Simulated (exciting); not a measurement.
The Cl K edge of atom 2 in TlClO3, space group R3m, with nearest neighbours 3 O at 1.51 Å (site symmetry 3m), was computed at 2 levels: exchange and screened direct term (singlet BSE) and independent particles. Common settings: exciting, all-electron LAPW+lo, LDA, 3×3×3 shifted k points, 33 conduction bands, |G+q| up to 3 bohr⁻¹, full RPA screening with nempty = 62, Lorentzian half width 0.45 eV.

Energy from the Kohn–Sham onset, core level to the lowest empty state found on the meshes used; all runs on one relative scale:

```csv
E (eV),run 1,run 2
-7.0,0.01,0.04
-6.5,0.01,0.05
-6.0,0.01,0.08
-5.5,0.01,0.12
-5.0,0.01,0.21
-4.5,0.01,0.45
-4.0,0.01,1.25
-3.5,0.01,1.62
-3.0,0.02,0.99
-2.5,0.02,0.46
-2.0,0.03,0.21
-1.5,0.04,0.13
-1.0,0.05,0.11
-0.5,0.09,0.11
0.0,0.17,0.10
0.5,0.32,0.08
1.0,0.49,0.06
1.5,0.70,0.06
2.0,0.85,0.05
2.5,0.77,0.04
3.0,0.63,0.05
3.5,0.35,0.07
4.0,0.16,0.10
4.5,0.10,0.16
5.0,0.08,0.18
5.5,0.08,0.16
6.0,0.12,0.17
6.5,0.14,0.20
7.0,0.13,0.23
7.5,0.15,0.20
8.0,0.18,0.16
8.5,0.23,0.16
9.0,0.23,0.17
9.5,0.18,0.20
10.0,0.16,0.17
10.5,0.18,0.14
11.0,0.20,0.12
11.5,0.22,0.12
12.0,0.18,0.11
12.5,0.17,0.11
13.0,0.16,0.11
13.5,0.15,0.13
14.0,0.13,0.13
14.5,0.13,0.13
15.0,0.13,0.10
15.5,0.15,0.09
16.0,0.18,0.08
16.5,0.19,0.07
17.0,0.20,0.06
17.5,0.23,0.05
```

Which run is which, and why?

Run 1: independent particles; highest local maximum in the window at 2.1 eV. Run 2: exchange and screened direct term (singlet BSE); highest local maximum in the window at -3.7 eV. The attractive direct term pulls weight down: the curves pass 0.27 at 0.4 and -4.7 eV in the order of the runs. Fine structure above the first lines is partly noise of the 27-point mesh.

Wall times in the study that this comes from, which may hold more runs than are used here (exciting, LDA, LAPW, TlClO3, 5 atoms, k-mesh 3×3×3), on shared hosts:

| run | empty bands | hardware | wall time |
| --- | --- | --- | --- |
| SCF | – | 2 MPI ranks of Arm Neoverse V1 | 6.8 min |
| core-level BSE | 33 | 2 MPI ranks of Arm Neoverse V1 | 32 min |
| independent-particle core spectrum, from stored matrix elements | 33 | 2 threads of Arm Neoverse V1 | 3 s |
| core-level BSE without the direct term, from stored matrix elements | 33 | 2 threads of Arm Neoverse V1 | 9 s |
| SCF (altered settings) | – | 2 MPI ranks of Arm Neoverse V1 | 6.9 min |

Each time is that of one step. Some steps read the files of earlier runs, which need not all be listed here.

[Banner, clock and machine lines of the logs are left out without a mark of their own.]

[Logs are printed without paths, hosts, clocks, repeated set-up lines and the standing remarks that a program may print on its own settings, such as how far it seeks lower states.]

[Hosts, paths, dates, database ids (printed as entryN), source tags and the programs' standing remarks are cut or masked in the printed files.]
